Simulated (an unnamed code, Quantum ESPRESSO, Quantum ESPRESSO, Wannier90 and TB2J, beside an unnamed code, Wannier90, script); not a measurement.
# TB2J couplings of MnPd against the force theorem without a model

How far can couplings from a Wannier model of MnPd be trusted?

Method: PBE, plane waves, collinear spins, in Quantum ESPRESSO, Wannier90 and TB2J, beside the unnamed code.

In doubt: a PseudoDojo file used here is known to give poor structures and forces, which bears on pressures, cells, forces and phonons.

## Step 1: The structure

Symmetry: P4/mmm, No. 123, tetragonal system. The conventional cell has a = 2.877 Å, b = 2.877 Å, c = 3.585 Å, α = 90.00°, β = 90.00°, γ = 90.00°. Nearest to Mn lie 8 Pd at 2.71 Å and 4 Mn at 2.88 Å. Nearest to Pd lie 8 Mn at 2.71 Å and 4 Pd at 2.88 Å. Farther neighbours are not listed.

The cell is taken from the Crystallography Open Database. 

## Step 2: Self-consistent run

Isotropic couplings come from the two spin channels of a collinear state, so this run has no spin–orbit coupling. It also sets the energy scale for the windows.

Starting order: signs +− on the magnetic atoms.

Input file scf.in:

```
&control
  calculation = 'scf', prefix = 'w', outdir = './tmp', pseudo_dir = './pseudo'
/
&system
  ibrav = 0, nat = 4, ntyp = 3
  ecutwfc = 82
  occupations = 'smearing', smearing = 'mv', degauss = 0.009996
  nbnd = 55
  nspin = 2
  starting_magnetization(1) = 0.350
  starting_magnetization(2) = -0.350
/
&electrons
  conv_thr = 1e-09, mixing_beta = 0.4, mixing_mode = 'local-TF', electron_maxstep = 100
/
CELL_PARAMETERS angstrom
 5.75400000 0.00000000 0.00000000
 2.87700000 2.87700000 0.00000000
 0.00000000 0.00000000 3.58500000
ATOMIC_SPECIES
 Mn1 1.0 Mn.upf
 Mn2 1.0 Mn.upf
 Pd 1.0 Pd.upf
ATOMIC_POSITIONS crystal
 Mn1 0.00000000 0.00000000 0.00000000
 Mn2 0.50000000 0.00000000 0.00000000
 Pd 0.00000000 0.50000000 0.50000000
 Pd 0.50000000 0.50000000 0.50000000
K_POINTS automatic
 7 7 6 0 0 0
```

The run is started by

```sh
> OMP_NUM_THREADS=1 mpirun -n 2 pw.x -nk 2 -in scf.in > scf.out
```

Output:

```text
[excerpt: banner, timings and solver notes left out]
Program PWSCF v.7.5 starts
     bravais-lattice index     =            0
     lattice parameter (alat)  =      10.8735  a.u.
     unit-cell volume          =     400.4935 (a.u.)^3
     number of atoms/cell      =            4
     number of atomic types    =            3
     number of electrons       =        66.00
     number of Kohn-Sham states=           55
     kinetic-energy cutoff     =      82.0000  Ry
     charge density cutoff     =     328.0000  Ry
     scf convergence threshold =      1.0E-09
     mixing beta               =       0.4000
     number of iterations used =            8  local-TF  mixing
     Exchange-correlation= PBE
                           (   1   4   3   4   0   0   0)
     celldm(1)=  10.873484  celldm(2)=   0.000000  celldm(3)=   0.000000
     celldm(4)=   0.000000  celldm(5)=   0.000000  celldm(6)=   0.000000
     crystal axes: (cart. coord. in units of alat)
               a(1) = (   1.000000   0.000000   0.000000 )
               a(2) = (   0.500000   0.500000   0.000000 )
               a(3) = (   0.000000   0.000000   0.623045 )
     reciprocal axes: (cart. coord. in units 2 pi/alat)
               b(1) = (  1.000000 -1.000000  0.000000 )
               b(2) = (  0.000000  2.000000  0.000000 )
               b(3) = (  0.000000  0.000000  1.605021 )
     PseudoPot. # 1 for Mn read from file:
     ./pseudo/Mn.upf
     Pseudo is Norm-conserving + core correction, Zval = 15.0
     Generated using ONCVPSP code by D. R. Hamann
     PseudoPot. # 2 for Mn read from file:
     ./pseudo/Mn.upf
     Pseudo is Norm-conserving + core correction, Zval = 15.0
     Generated using ONCVPSP code by D. R. Hamann
     PseudoPot. # 3 for Pd read from file:
     ./pseudo/Pd.upf
     Pseudo is Norm-conserving + core correction, Zval = 18.0
     Generated using ONCVPSP code by D. R. Hamann
     atomic species   valence    mass     pseudopotential
     Mn1              15.00     1.00000     Mn( 1.00)
     Mn2              15.00     1.00000     Mn( 1.00)
     Pd               18.00     1.00000     Pd( 1.00)
     Starting magnetic structure
     atomic species   magnetization
     Mn1             0.350
     Mn2            -0.350
     Pd              0.000
[... cut ...]
    14.1593  14.3987  14.6181  14.9964  15.4910  15.4949  15.8739  16.0496
    16.4665  18.4930  18.5428  18.8936  18.9698  19.3460  23.2294  23.6965
    24.5815  25.2794  25.8250  26.7159  31.1692  31.6704  31.7792  32.0183
    33.0526  33.1147  33.2480  35.9321  37.8535  38.1355  39.1597
          k = 0.4286-0.4286 0.5350 (  5018 PWs)   bands (ev):
   -67.1459 -67.1415 -63.8566 -59.9666 -32.9489 -32.9273 -32.9043 -32.9034
   -32.8503 -32.8463 -32.7260 -32.7024 -32.6438 -28.6199 -28.6192 -28.5444
    12.3736  12.9573  13.3752  13.3920  13.5912  13.6485  13.7520  13.8222
    13.8793  14.4130  14.6820  14.9498  15.3456  15.4883  15.8175  15.9146
    16.4659  18.5975  18.6283  18.7566  18.7619  19.2377  21.0538  22.0617
    25.2557  26.4426  26.7902  27.4349  29.5194  29.5202  30.7647  30.9374
    32.8664  35.0023  35.9090  36.1450  36.7189  39.1070  39.5056
          k = 0.4286-0.4286-0.8025 (  5040 PWs)   bands (ev):
   -67.1458 -67.1414 -63.8566 -59.9665 -32.9576 -32.9316 -32.9094 -32.8889
   -32.8509 -32.8444 -32.7427 -32.6920 -32.6408 -28.6207 -28.6182 -28.5459
    12.7734  13.0894  13.2773  13.4850  13.6308  13.7614  13.8392  13.9554
    14.0945  14.2981  14.8961  15.1023  15.3073  15.5120  15.6316  15.6807
    16.2297  18.4851  18.5974  18.6166  18.6931  19.2143  20.7100  20.7928
    27.0290  27.3116  27.5218  27.9122  28.3452  28.7647  28.8609  29.2286
    33.5774  34.9560  36.2931  37.4741  38.8182  39.9427  39.9584
     the Fermi energy is    17.9660 ev
!    total energy              =    -977.73369393 Ry
     estimated scf accuracy    <          6.9E-11 Ry
     smearing contrib. (-TS)   =      -0.00014312 Ry
     internal energy E=F+TS    =    -977.73355080 Ry
     The total energy is F=E-TS. E is the sum of the following terms:
     one-electron contribution =    -355.65552211 Ry
     hartree contribution      =     216.26258768 Ry
     xc contribution           =    -158.05358032 Ry
     ewald contribution        =    -680.28703606 Ry
     total magnetization       =     0.00 Bohr mag/cell
     absolute magnetization    =     8.33 Bohr mag/cell
     convergence has been achieved in  12 iterations
     XML data file, charge density, pseudopotentials, collected wavefunctions
     Called by init_run:
     Called by electrons:
     Called by c_bands:
     Called by *egterg:
     Called by h_psi:
                                        0.00s GPU  (    1578 calls)
     General routines
     Parallel routines
=------------------------------------------------------------------------------=
   JOB DONE.
=------------------------------------------------------------------------------=
=------------------------------------------------------------------------------=
   JOB DONE.
=------------------------------------------------------------------------------=
```

The job ended after 2.5 min (2 MPI ranks of Arm Neoverse V2, shared host; 5 min of CPU time).

Read from the output:

```yaml
fermi_energy: 17.97 eV
magnetization: 0 μB
absolute_magnetization: 8.33 μB
```

Spin moment in the sphere by atom:

```csv
atom,spin moment in the sphere (μB)
Mn1,3.89
Mn2,-3.89
Pd3,0.00
Pd4,0.00
```

The run ends antiferromagnetic, in the typed pattern.

## Step 3: States on the Wannier mesh

This interface needs every point of a uniform mesh, without symmetry, and many empty states for the outer window.

Input file nscf.in:

```
&control
  calculation = 'nscf', prefix = 'w', outdir = './tmp', pseudo_dir = './pseudo', verbosity = 'low'
/
&system
  ibrav = 0, nat = 4, ntyp = 3
  ecutwfc = 82
  occupations = 'smearing', smearing = 'mv', degauss = 0.009996
  nbnd = 90
  nspin = 2
  starting_magnetization(1) = 0.350
  starting_magnetization(2) = -0.350
  nosym = .true., noinv = .true.
/
&electrons
  conv_thr = 1e-09, mixing_beta = 0.4, mixing_mode = 'local-TF', electron_maxstep = 100, diago_full_acc = .true.
/
CELL_PARAMETERS angstrom
 5.75400000 0.00000000 0.00000000
 2.87700000 2.87700000 0.00000000
 0.00000000 0.00000000 3.58500000
ATOMIC_SPECIES
 Mn1 1.0 Mn.upf
 Mn2 1.0 Mn.upf
 Pd 1.0 Pd.upf
ATOMIC_POSITIONS crystal
 Mn1 0.00000000 0.00000000 0.00000000
 Mn2 0.50000000 0.00000000 0.00000000
 Pd 0.00000000 0.50000000 0.50000000
 Pd 0.50000000 0.50000000 0.50000000
K_POINTS crystal
100
 0.0000000000 0.0000000000 0.0000000000 0.01000000
 0.0000000000 0.0000000000 0.2500000000 0.01000000
 0.0000000000 0.0000000000 0.5000000000 0.01000000
 ... (the rest of the uniform mesh)
```

The run is started by

```sh
> OMP_NUM_THREADS=1 mpirun -n 2 pw.x -nk 2 -in nscf.in > nscf.out
```

Output:

```text
[excerpt: banner, timings and solver notes left out]
[banner, memory and clock lines left out]
     bravais-lattice index     =            0
     lattice parameter (alat)  =      10.8735  a.u.
     unit-cell volume          =     400.4935 (a.u.)^3
     number of atoms/cell      =            4
     number of atomic types    =            3
     number of electrons       =        66.00
     number of Kohn-Sham states=           90
     kinetic-energy cutoff     =      82.0000  Ry
     charge density cutoff     =     328.0000  Ry
[...]
new r_m :   0.1944 (alat units)  2.1136 (a.u.) for type    3
     The potential is recalculated from file :
     ./tmp/w.save/charge-density
     Starting wfcs are   38 randomized atomic wfcs +   52 random wfcs
     Band Structure Calculation
     End of band structure calculation
     Number of k-points >= 100: set verbosity='high' to print the bands.
     the Fermi energy is    17.8569 ev
     (compare with:    17.9660 eV, computed in scf)
     XML data file, pseudopotentials, collected wavefunctions
                                        0.00s GPU  (    3913 calls)
                                        0.00s GPU  (    3913 calls)
```

Wall time 8.4 min (2 MPI ranks).

## Step 4: The interface to Wannier90, spin up

Overlaps and projections are written for Wannier90; the same call with spin_component = 'down' serves the other channel.

Input file pw2wan.in:

```
&inputpp
  outdir = './tmp', prefix = 'w', seedname = 'w_up'
  write_mmn = .true., write_amn = .true., spin_component = 'up'
/
```

The run is started by

```sh
> OMP_NUM_THREADS=1 mpirun -n 2 pw2wannier90.x -in pw2wan.in > pw2wannier90_up.out
```

Output:

```text
[excerpt: banner, timings and solver notes left out]
[banner, memory and clock lines left out]
     Reading nscf_save data
     ./tmp/w.save/
     IMPORTANT: XC functional enforced from input :
     Exchange-correlation= PBE
                           (   1   4   3   4   0   0   0)
     Any further DFT definition will be discarded
     Please, verify this is what you really want
     Reading collected, re-writing distributed wavefunctions
      Spin CASE ( up )
  Wannier mode is: standalone
  -----------------
  *** Reading nnkp
  -----------------
[...]
[... cut ...]
    0.750000    0.250000    0.311522  2  4  1    1.000000
    0.750000    0.250000    0.311522  2  5  1    1.000000
  Reading data about k-point neighbours
  All neighbours are found
  Opening pp-files
  *** Compute  A projections
  Number of local k points =      200
  AMN calculated
  ---------------
  *** Compute  M
  ---------------
  Number of local k points =      200
  MMN calculated
  *** Orbital terms are not computed
  *** SHC terms are not computed
  ----------------
  *** Write bands
  ----------------
  *** Plot info is not printed
  *** Parity info is not printed
  ------------
  *** Stop pp
  ------------
     Internal routines:
     Internal routines:
```

Run time: 95 s. Hardware: 2 MPI ranks; 3.2 min of CPU time.

## Step 5: Wannier90, spin up

Wannier90 first disentangles the subspace, then fixes the gauge.

Input file w_up.win:

```
num_wann = 36
num_bands = 74
exclude_bands = 1-16
dis_win_max = 61.45
dis_froz_max = 20.97
dis_num_iter = 200
dis_conv_tol = 1e-7
dis_mix_ratio = 0.8
num_iter = 100
conv_tol = 1e-6
conv_window = 4
num_print_cycles = 50
guiding_centres = true
write_hr = true
write_xyz = true
begin projections
f=0.000000,0.000000,0.000000:s;p;d
f=0.500000,0.000000,0.000000:s;p;d
f=0.000000,0.500000,0.500000:s;p;d
f=0.500000,0.500000,0.500000:s;p;d
end projections
begin unit_cell_cart
ang
 5.75400000 0.00000000 0.00000000
 2.87700000 2.87700000 0.00000000
 0.00000000 0.00000000 3.58500000
end unit_cell_cart
begin atoms_frac
Mn 0.00000000 0.00000000 0.00000000
Mn 0.50000000 0.00000000 0.00000000
Pd 0.00000000 0.50000000 0.50000000
Pd 0.50000000 0.50000000 0.50000000
end atoms_frac
mp_grid = 5 5 4
begin kpoints
 0.0000000000 0.0000000000 0.0000000000
 0.0000000000 0.0000000000 0.2500000000
 0.0000000000 0.0000000000 0.5000000000
 ... (the rest of the uniform mesh)
end kpoints
```

The run is started by

```sh
> OMP_NUM_THREADS=1 mpirun -n 2 wannier90.x w_up > wannier90_up.out
```

Output:

```text
[excerpt: banners, tables of k-points and intermediate centres left out]
                                    SYSTEM
                                    ------
                              Lattice Vectors (Ang)
                    a_1     5.754000   0.000000   0.000000
                    a_2     2.877000   2.877000   0.000000
                    a_3     0.000000   0.000000   3.585000
                   Unit Cell Volume:      59.34701  (Ang^3)
                        Reciprocal-Space Vectors (Ang^-1)
                    b_1     1.091968  -1.091968   0.000000
[...]
 All done: wannier90 exiting
```

Read from the output:

```yaml
gauge_invariant_spread: 24.54 Å²
diagonal_spread: 0 Å²
off_diagonal_spread: 15.50 Å²
total_spread: 40.04 Å²
```

Interpolated by postw90 (geninterp) along a path through the zone, the model misses the run's bands near the Fermi energy by 5.4 meV r.m.s. (55 meV at most).

## Step 6: Wannier90, spin down

w_dn.win is the same file as w_up.win; the overlaps are those of the other spin channel.

The run is started by

```sh
> OMP_NUM_THREADS=1 mpirun -n 2 wannier90.x w_dn > wannier90_dn.out
```

Output:

```text
[excerpt: banners, tables of k-points and intermediate centres left out]
                                    SYSTEM
                                    ------
                              Lattice Vectors (Ang)
                    a_1     5.754000   0.000000   0.000000
                    a_2     2.877000   2.877000   0.000000
                    a_3     0.000000   0.000000   3.585000
                   Unit Cell Volume:      59.34701  (Ang^3)
                        Reciprocal-Space Vectors (Ang^-1)
                    b_1     1.091968  -1.091968   0.000000
[...]
 All done: wannier90 exiting
```

This step gave:

* gauge-invariant spread: 24.54 Å²
* diagonal spread: 0 Å²
* off-diagonal spread: 15.50 Å²
* total spread: 40.04 Å²

Interpolated by postw90 (geninterp) along a path through the zone, the model misses the run's bands near the Fermi energy by 5.4 meV r.m.s. (55 meV at most).

(Part 1 of 2 ends here.)

[Logs and program files are shortened in this print: banners, set-up blocks, solver, clock and traceback lines can be left out without a mark of their own.]

[Logs are printed without paths, hosts, clocks, repeated set-up lines and the standing remarks that a program may print on its own settings, such as how far it seeks lower states.]

[Hosts, paths, dates, database ids (printed as entryN), source tags and the programs' standing remarks are cut or masked in the printed files.]

[Where a cell is said to come from a database of computed structures, the database is the Materials Project.]

[Lattice constants of own cells that a recipe calls measured were typed without a cited source.]
